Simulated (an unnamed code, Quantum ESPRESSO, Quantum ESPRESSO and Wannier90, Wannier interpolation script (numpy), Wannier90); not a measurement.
# Spin Hall response of Sb

How well does Sb turn a charge current into a spin current?

Program: Quantum ESPRESSO and Wannier90. Level of theory: PBE, plane waves, spinors with spin–orbit coupling; Wannier interpolation. Results are calculated unless marked as measured.

Most raw output is cut from this account.

## Step 1: Starting point

The structure is trigonal, space group R-3m (No. 166). The conventional cell has a = 4.308 Å, b = 4.308 Å, c = 11.274 Å, α = 90.00°, β = 90.00°, γ = 120.00°. Sb has 3 Sb at 2.91 Å nearest.

The cell is taken from the Crystallography Open Database. 

## Step 2: SCF on spinors

Without spin–orbit coupling the spin Hall conductivity of a non-magnetic crystal vanishes, so the run uses two-component states. It also sets the energy scale for the windows of the Wannier step.

scf.in reads:

```
&control
  calculation = 'scf', prefix = 'w', outdir = './tmp', pseudo_dir = './pseudo'
/
&system
  ibrav = 0, nat = 2, ntyp = 1
  ecutwfc = 68
  occupations = 'smearing', smearing = 'fd', degauss = 0.003675
  nbnd = 39
  noncolin = .true., lspinorb = .true.
/
&electrons
  conv_thr = 1e-09, mixing_beta = 0.4, mixing_mode = 'plain', electron_maxstep = 100
/
CELL_PARAMETERS angstrom
 2.15420000 1.24372795 3.75800000
 -2.15420000 1.24372795 3.75800000
 0.00000000 -2.48745590 3.75800000
ATOMIC_SPECIES
 Sb 1.0 Sb.upf
ATOMIC_POSITIONS crystal
 Sb 0.23349000 0.23349000 0.23349000
 Sb 0.76651000 0.76651000 0.76651000
K_POINTS automatic
 6 6 6 0 0 0
```

On the command line:

```sh
OMP_NUM_THREADS=1 mpirun -n 2 pw.x -nk 2 -in scf.in > scf.out
```

Wall time 83 s (2 MPI ranks of Arm Neoverse V2, shared host).

Numbers from this step:

- Fermi energy: 10.56 eV

The run, held to time reversal, converged; its Fermi energy lies at 10.56 eV on this program's zero.

## Step 3: Reference path

A path that lies mostly off the mesh serves as the test of the interpolation.

bands.in reads:

```
&control
  calculation = 'bands', prefix = 'w', outdir = './tmp', pseudo_dir = './pseudo', verbosity = 'low'
/
&system
  ibrav = 0, nat = 2, ntyp = 1
  ecutwfc = 68
  occupations = 'smearing', smearing = 'fd', degauss = 0.003675
  nbnd = 39
  noncolin = .true., lspinorb = .true.
/
&electrons
  conv_thr = 1e-09, mixing_beta = 0.4, mixing_mode = 'plain', electron_maxstep = 100, diago_full_acc = .true.
/
CELL_PARAMETERS angstrom
 2.15420000 1.24372795 3.75800000
 -2.15420000 1.24372795 3.75800000
 0.00000000 -2.48745590 3.75800000
ATOMIC_SPECIES
 Sb 1.0 Sb.upf
ATOMIC_POSITIONS crystal
 Sb 0.23349000 0.23349000 0.23349000
 Sb 0.76651000 0.76651000 0.76651000
K_POINTS crystal_b
6
 0.00000000 0.00000000 0.00000000 10
 0.50000000 0.50000000 0.50000000 10
 0.76031264 0.23968736 0.50000000 10
 0.50000000 -0.23968736 0.23968736 10
 0.50000000 0.00000000 -0.00000000 10
 0.00000000 0.00000000 0.00000000 10
```

On the command line:

```sh
OMP_NUM_THREADS=1 mpirun -n 2 pw.x -nk 2 -in bands.in > bands.out
```

Wall time 1.7 min (2 MPI ranks).

## Step 4: Non-self-consistent run

This interface needs every point of a uniform mesh, without symmetry, and many empty states for the outer window.

nscf.in reads:

```
&control
  calculation = 'nscf', prefix = 'w', outdir = './tmp', pseudo_dir = './pseudo', verbosity = 'low'
/
&system
  ibrav = 0, nat = 2, ntyp = 1
  ecutwfc = 68
  occupations = 'smearing', smearing = 'fd', degauss = 0.003675
  nbnd = 46
  noncolin = .true., lspinorb = .true.
  nosym = .true., noinv = .true.
/
&electrons
  conv_thr = 1e-09, mixing_beta = 0.4, mixing_mode = 'plain', electron_maxstep = 100, diago_full_acc = .true.
/
CELL_PARAMETERS angstrom
 2.15420000 1.24372795 3.75800000
 -2.15420000 1.24372795 3.75800000
 0.00000000 -2.48745590 3.75800000
ATOMIC_SPECIES
 Sb 1.0 Sb.upf
ATOMIC_POSITIONS crystal
 Sb 0.23349000 0.23349000 0.23349000
 Sb 0.76651000 0.76651000 0.76651000
K_POINTS crystal
64
 0.0000000000 0.0000000000 0.0000000000 0.01562500
 0.0000000000 0.0000000000 0.2500000000 0.01562500
 0.0000000000 0.0000000000 0.5000000000 0.01562500
 ... (the rest of the uniform mesh)
```

On the command line:

```sh
OMP_NUM_THREADS=1 mpirun -n 2 pw.x -nk 2 -in nscf.in > nscf.out
```

It took 3.1 min on 2 MPI ranks.

## Step 5: Overlaps, projections and spin matrices

Overlaps between neighbouring points give spreads and the position operator; the spin matrices serve the spin current.

pw2wan.in reads:

```
&inputpp
  outdir = './tmp', prefix = 'w', seedname = 'w'
  write_mmn = .true., write_amn = .true., write_spn = .true., spn_formatted = .true.
/
```

On the command line:

```sh
OMP_NUM_THREADS=1 mpirun -n 2 pw2wannier90.x -in pw2wan.in > pw2wannier90.out
```

Wall time 27 s (2 MPI ranks).

## Step 6: Wannier90

The subspace is chosen for smoothness across the zone with the frozen states kept; with no localisation steps the functions are the projections of the trial orbitals on that subspace.

w.win reads:

```
num_wann = 16
num_bands = 26
exclude_bands = 1-20
dis_win_max = 17.54
dis_froz_max = 10.96
dis_num_iter = 100
dis_conv_tol = 1e-7
dis_mix_ratio = 0.8
num_iter = 0
conv_tol = 1e-6
conv_window = 4
num_print_cycles = 50
guiding_centres = true
spinors = true
spn_formatted = true
write_u_matrices = true
begin projections
f=0.233490,0.233490,0.233490:s;p
f=0.766510,0.766510,0.766510:s;p
end projections
begin unit_cell_cart
ang
 2.15420000 1.24372795 3.75800000
 -2.15420000 1.24372795 3.75800000
 0.00000000 -2.48745590 3.75800000
end unit_cell_cart
begin atoms_frac
Sb 0.23349000 0.23349000 0.23349000
Sb 0.76651000 0.76651000 0.76651000
end atoms_frac
mp_grid = 4 4 4
begin kpoints
 0.0000000000 0.0000000000 0.0000000000
 0.0000000000 0.0000000000 0.2500000000
 0.0000000000 0.0000000000 0.5000000000
 ... (the rest of the uniform mesh)
end kpoints
```

On the command line:

```sh
OMP_NUM_THREADS=1 mpirun -n 2 wannier90.x w > wannier90.out
```

Read from the output:

| Property | Result |
| --- | --- |
| gauge-invariant spread | 25.69 Å² |
| diagonal spread | 0.04572 Å² |
| off-diagonal spread | 11.78 Å² |
| total spread | 37.52 Å² |

## Step 7: Check of the interpolation

Before any sum the model is held against the path.

w.win reads:

```
(the same file with)
geninterp = true
```

On the command line:

```sh
OMP_NUM_THREADS=1 postw90.x w > geninterp.out
```

Wannier model against the run's bands. Electronic bands along the path, in eV, zero at the Fermi level; # counts the bands kept:

| point | #7 | #8 | #9 | #10 | #11 | #12 | #13 | #14 |
| --- | --- | --- | --- | --- | --- | --- | --- | --- |
| Γ | -1.57 | -1.57 | 1.98 | 1.98 | 2.79 | 2.79 | 3.03 | 3.03 |
| halfway | -0.84 | -0.84 | 0.94 | 0.94 | 1.50 | 1.50 | 1.77 | 1.77 |
| T | -0.60 | -0.60 | -0.02 | -0.02 | 0.30 | 0.30 | 1.11 | 1.11 |
| halfway | -0.42 | -0.42 | 0.20 | 0.20 | 3.48 | 3.48 | 3.94 | 3.94 |
| H2 | -0.79 | -0.79 | 0.67 | 0.67 | 5.45 | 5.45 | 5.57 | 5.57 |
| halfway | -2.84 | -2.84 | 2.66 | 2.66 | 3.28 | 3.28 | 5.82 | 5.82 |
| H0 | -0.79 | -0.79 | 0.67 | 0.67 | 5.45 | 5.45 | 5.57 | 5.57 |
| halfway | -1.60 | -1.60 | 0.32 | 0.32 | 3.00 | 3.00 | 3.51 | 3.51 |
| L | -0.35 | -0.35 | -0.24 | -0.24 | 0.21 | 0.21 | 0.49 | 0.49 |
| halfway | -1.05 | -1.05 | 0.99 | 0.99 | 1.53 | 1.53 | 1.62 | 1.62 |
| Γ | -1.57 | -1.57 | 1.98 | 1.98 | 2.79 | 2.79 | 3.03 | 3.03 |

The same for DFT:

| point | #7 | #8 | #9 | #10 | #11 | #12 | #13 | #14 |
| --- | --- | --- | --- | --- | --- | --- | --- | --- |
| Γ | -1.57 | -1.57 | 1.83 | 1.83 | 2.61 | 2.61 | 2.94 | 2.94 |
| T | -0.60 | -0.60 | -0.02 | -0.02 | 0.30 | 0.30 | 1.11 | 1.11 |
| H2 | -0.79 | -0.79 | 0.65 | 0.65 | 4.53 | 4.53 | 4.73 | 4.73 |
| H0 | -0.79 | -0.79 | 0.65 | 0.65 | 4.53 | 4.53 | 4.73 | 4.73 |
| L | -0.35 | -0.35 | -0.24 | -0.24 | 0.21 | 0.21 | 0.49 | 0.49 |
| Γ | -1.57 | -1.57 | 1.83 | 1.83 | 2.61 | 2.61 | 2.94 | 2.94 |

Numbers from this step:

```
miss along the path near the Fermi energy, r.m.s.  : 0.0197 eV
miss along the path near the Fermi energy, largest : 0.0386 eV
```

## Step 8: Berry-phase sums

The spin Berry curvature peaks sharply where spin–orbit coupling splits states near the Fermi energy, so the sum is repeated on finer meshes, and a temperature smooths the occupation step.

A script takes Wannier90's subspace and gauge as they are, with no iterations of its own, and reads the exact spin matrices. Pairs of states closer than 0.02 eV are damped in the spin and orbital sums (the key broadening serves the optics alone). Meshes are rounded to multiples of the Wannier mesh, and the results are averaged over the point group, which imposes its zeros and equalities. 

berry.in reads:

```
seed = w
model = wannier90
reduce_mesh = true
fermi_energy = 10.56483
temperature = 300
threads = 2
electrons = 10
meshes = 28 28 28  60 60 60  88 88 88
outer_window = -2.38 17.54
frozen_window = -2.38 10.96
broadening = 0.05
```

On the command line:

```sh
python berry.py berry.in
```

Run time: 36 s. Hardware: 2 threads; peak memory 0.12 GiB.

Counting electrons on the dense mesh moves the Fermi energy by -39 meV from the typed one; the mesh and smearing of the self-consistent run and the miss of the model all enter. All sums of the script use the moved value.

The model follows the run's bands within 0.4 eV of the Fermi energy to 20 meV r.m.s. and 39 meV at worst, inside the 50 and 400 meV that were set as limits.

On the meshes from coarse to fine the spin Hall component z:xy at 300 K reads 888, 908 and 908 (hbar/e) S/cm. The last step changes it by under 1 %, so at the Fermi energy the sum has settled for this model.

T = 300 K, mesh [88, 88, 88]; the frozen window ends at +0.4 eV, and values beyond are untested. Table of spin Hall conductivity by shift of the Fermi energy, zero at the neutral filling; values in (hbar/e) S/cm:

| shift of the Fermi energy (eV) | z:xy | x:yz | y:zx |
| --- | --- | --- | --- |
| -1.50 | 362 | -101 | -112 |
| -1.40 | 276 | -69.2 | -64.3 |
| -1.35 | 246 | -48.6 | -37.5 |
| -1.25 | 190 | 0 | 18.1 |
| -1.20 | 166 | 31 | 49.4 |
| -1.10 | 151 | 91.7 | 99.1 |
| -1.00 | 152 | 123 | 135 |
| -0.95 | 152 | 132 | 147 |
| -0.85 | 154 | 143 | 160 |
| -0.75 | 162 | 154 | 170 |
| -0.70 | 169 | 161 | 176 |
| -0.60 | 189 | 177 | 192 |
| -0.55 | 208 | 187 | 201 |
| -0.45 | 267 | 213 | 224 |
| -0.35 | 392 | 245 | 250 |
| -0.30 | 486 | 259 | 260 |
| -0.20 | 658 | 313 | 314 |
| -0.10 | 799 | 450 | 456 |
| -0.05 | 859 | 513 | 522 |
| 0.00 | 908 | 563 | 572 |
| 0.05 | 935 | 605 | 610 |
| 0.10 | 912 | 636 | 628 |
| 0.20 | 705 | 618 | 562 |
| 0.30 | 456 | 544 | 474 |
| 0.35 | 342 | 501 | 436 |
| 0.45 | 184 | 439 | 384 |
| 0.55 | 213 | 486 | 430 |
| 0.60 | 246 | 492 | 447 |
| 0.70 | 226 | 429 | 413 |
| 0.75 | 200 | 382 | 377 |
| 0.85 | 149 | 294 | 302 |
| 0.95 | 109 | 227 | 242 |
| 1.00 | 91.9 | 200 | 216 |
| 1.10 | 60.8 | 156 | 173 |
| 1.20 | 36.4 | 123 | 139 |
| 1.25 | 26.6 | 110 | 124 |
| 1.35 | 10.3 | 87.4 | 98.2 |
| 1.40 | 3.4 | 78.6 | 87.2 |
| 1.50 | -8.9 | 63.2 | 66.8 |

The orbital current is built from atom-centred L of all projected shells; its size, and at times its sign, hang on that choice and on the model.

T = 300 K, mesh [88, 88, 88]; the frozen window ends at +0.4 eV, and values beyond are untested. Orbital Hall conductivity against shift of the Fermi energy, zero at the neutral filling; values in (hbar/e) S/cm:

| shift of the Fermi energy (eV) | z:xy | x:yz | y:zx |
| --- | --- | --- | --- |
| -1.50 | -1012 | -514 | -1072 |
| -1.40 | -1149 | -549 | -1127 |
| -1.35 | -1192 | -556 | -1131 |
| -1.25 | -1213 | -541 | -1099 |
| -1.20 | -1175 | -507 | -1066 |
| -1.10 | -1065 | -390 | -986 |
| -1.00 | -1018 | -276 | -878 |
| -0.95 | -1005 | -268 | -824 |
| -0.85 | -989 | -320 | -720 |
| -0.75 | -972 | -393 | -621 |
| -0.70 | -961 | -432 | -572 |
| -0.60 | -932 | -514 | -476 |
| -0.55 | -911 | -558 | -427 |
| -0.45 | -856 | -658 | -331 |
| -0.35 | -797 | -791 | -244 |
| -0.30 | -756 | -870 | -198 |
| -0.20 | -676 | -984 | -121 |
| -0.10 | -632 | -910 | -60.6 |
| -0.05 | -622 | -843 | -23.6 |
| 0.00 | -618 | -780 | 20 |
| 0.05 | -624 | -704 | 69.7 |
| 0.10 | -635 | -614 | 129 |
| 0.20 | -638 | -502 | 286 |
| 0.30 | -608 | -428 | 512 |
| 0.35 | -592 | -380 | 640 |
| 0.45 | -529 | -242 | 895 |
| 0.55 | -379 | -78.7 | 1084 |
| 0.60 | -294 | 6.5 | 1097 |
| 0.70 | -217 | 168 | 948 |
| 0.75 | -206 | 232 | 833 |
| 0.85 | -211 | 314 | 617 |
| 0.95 | -243 | 334 | 464 |
| 1.00 | -265 | 328 | 405 |
| 1.10 | -318 | 297 | 313 |
| 1.20 | -368 | 256 | 252 |
| 1.25 | -392 | 234 | 232 |
| 1.35 | -432 | 183 | 209 |
| 1.40 | -452 | 158 | 204 |
| 1.50 | -487 | 102 | 208 |

Lorentzian half width 0.05 eV; sound only where both levels lie in the frozen window. Interband conductivity against photon energy:

| photon energy (eV) | Re xx = Re yy (S/cm) | Re zz (S/cm) |
| --- | --- | --- |
| 0.0000 | 1078 | 652 |
| 0.2500 | 2381 | 1249 |
| 0.5000 | 11898 | 3374 |
| 0.7500 | 11828 | 4730 |
| 1.0000 | 12539 | 6358 |
| 1.2500 | 12789 | 8758 |
| 1.5000 | 11709 | 10748 |
| 1.7500 | 10696 | 13958 |
| 2.0000 | 9586 | 15080 |
| 2.2500 | 7416 | 11417 |
| 2.5000 | 5596 | 8150 |
| 2.7500 | 4344 | 6008 |
| 3.0000 | 3520 | 4568 |
| 3.2500 | 2966 | 3601 |
| 3.5000 | 2587 | 2942 |
| 3.7500 | 2211 | 2373 |
| 4.0000 | 1956 | 1969 |
| 4.2500 | 1787 | 1698 |
| 4.5000 | 1597 | 1488 |
| 4.7500 | 1469 | 1327 |
| 5.0000 | 1345 | 1202 |
| 5.2500 | 1265 | 1064 |
| 5.5000 | 1198 | 975 |
| 5.7500 | 1131 | 905 |
| 6.0000 | 1063 | 845 |

## Step 9: Spin Hall conductivity by postw90

postw90 gives one component by its own formula, as a check of size and sign.

w.win reads:

```
(the same file with)
berry = true
berry_task = shc
shc_method = qiao
berry_kmesh = 28 28 28
shc_alpha = 3
shc_beta = 1
shc_gamma = 2
kubo_adpt_smr = false
kubo_smr_fixed_en_width = 0.02
fermi_energy_min = 9.5648
fermi_energy_max = 11.5648
fermi_energy_step = 0.1
```

On the command line:

```sh
OMP_NUM_THREADS=1 mpirun -n 2 postw90.x w > shc.out
```

T = 0 K, mesh [28, 28, 28]; the frozen window ends at +0.4 eV, and values beyond are untested. Spin Hall conductivity, y:zx against shift of the Fermi energy, zero at the Fermi energy typed for the model:

| shift of the Fermi energy (eV) | spin Hall conductivity, y:zx ((hbar/e) S/cm) |
| --- | --- |
| -1.000 | 258 |
| -0.900 | 286 |
| -0.800 | 301 |
| -0.700 | 317 |
| -0.600 | 332 |
| -0.500 | 370 |
| -0.400 | 388 |
| -0.300 | 299 |
| -0.200 | 457 |
| -0.100 | 592 |
| 0.000 | 682 |
| 0.100 | 737 |
| 0.200 | 660 |
| 0.300 | 521 |
| 0.400 | 396 |
| 0.500 | 555 |
| 0.600 | 657 |
| 0.700 | 504 |
| 0.800 | 329 |
| 0.900 | 174 |
| 1.000 | 27.9 |

The scan is centred on the Fermi energy typed for the model. At zero temperature and on this coarse mesh it is a rough check: at zero shift it gives 682, and the dense sum at 300 K gave 572 for this component, at a Fermi energy moved by -39 meV.

## Step 10: By hand

The volume an atom is 30.21 Å³, and its cube root, d = 3.11 Å, serves as a length scale. One conductance quantum over that length gives (e²/h)/d = 3.874×10⁻⁵ S / 3.11×10⁻⁸ cm = 1246 S/cm. The computed 908 (ħ/e) × S/cm is 0.73 of that. For a sample with a resistivity of 50 μΩ cm (σ = 2×10⁴ S/cm, a value assumed for the example) the spin Hall angle, θ = (2e/ħ) σ_s/σ, would be 2 × 908/20000 = 9.1 %; authors who leave out the factor 2 quote half of that.

## Step 11: Results

```
spin Hall conductivity z:xy (spin:current,field) at 300 K                       : 908 (hbar/e) S/cm
orbital Hall conductivity z:xy at 300 K, atom-centred L of all projected shells : -618 (hbar/e) S/cm
Wannier functions                                                               : 16, miss along the path 20 meV r.m.s. near the Fermi energy
```

The spin Hall conductivity z:xy is 908 (hbar/e) S/cm, a sizeable value. Within ±0.2 eV this spin Hall component is largest in size, about 935, with the Fermi energy shifted by 0.05 eV; away from zero shift the mesh wasn't checked. Only the intrinsic part is computed; wherever there are carriers, scattering adds side-jump and skew parts of either sign.

[Logs and program files are shortened in this print: banners, set-up blocks, solver, clock and traceback lines can be left out without a mark of their own.]

[Logs are printed without paths, hosts, clocks, repeated set-up lines and the standing remarks that a program may print on its own settings, such as how far it seeks lower states.]

[Hosts, paths, dates, database ids (printed as entryN), source tags and the programs' standing remarks are cut or masked in the printed files.]

[Where a cell is said to come from a database of computed structures, the database is the Materials Project.]

[Lattice constants of own cells that a recipe calls measured were typed without a cited source.]

[This study's Quantum ESPRESSO runs used version 7.5.]
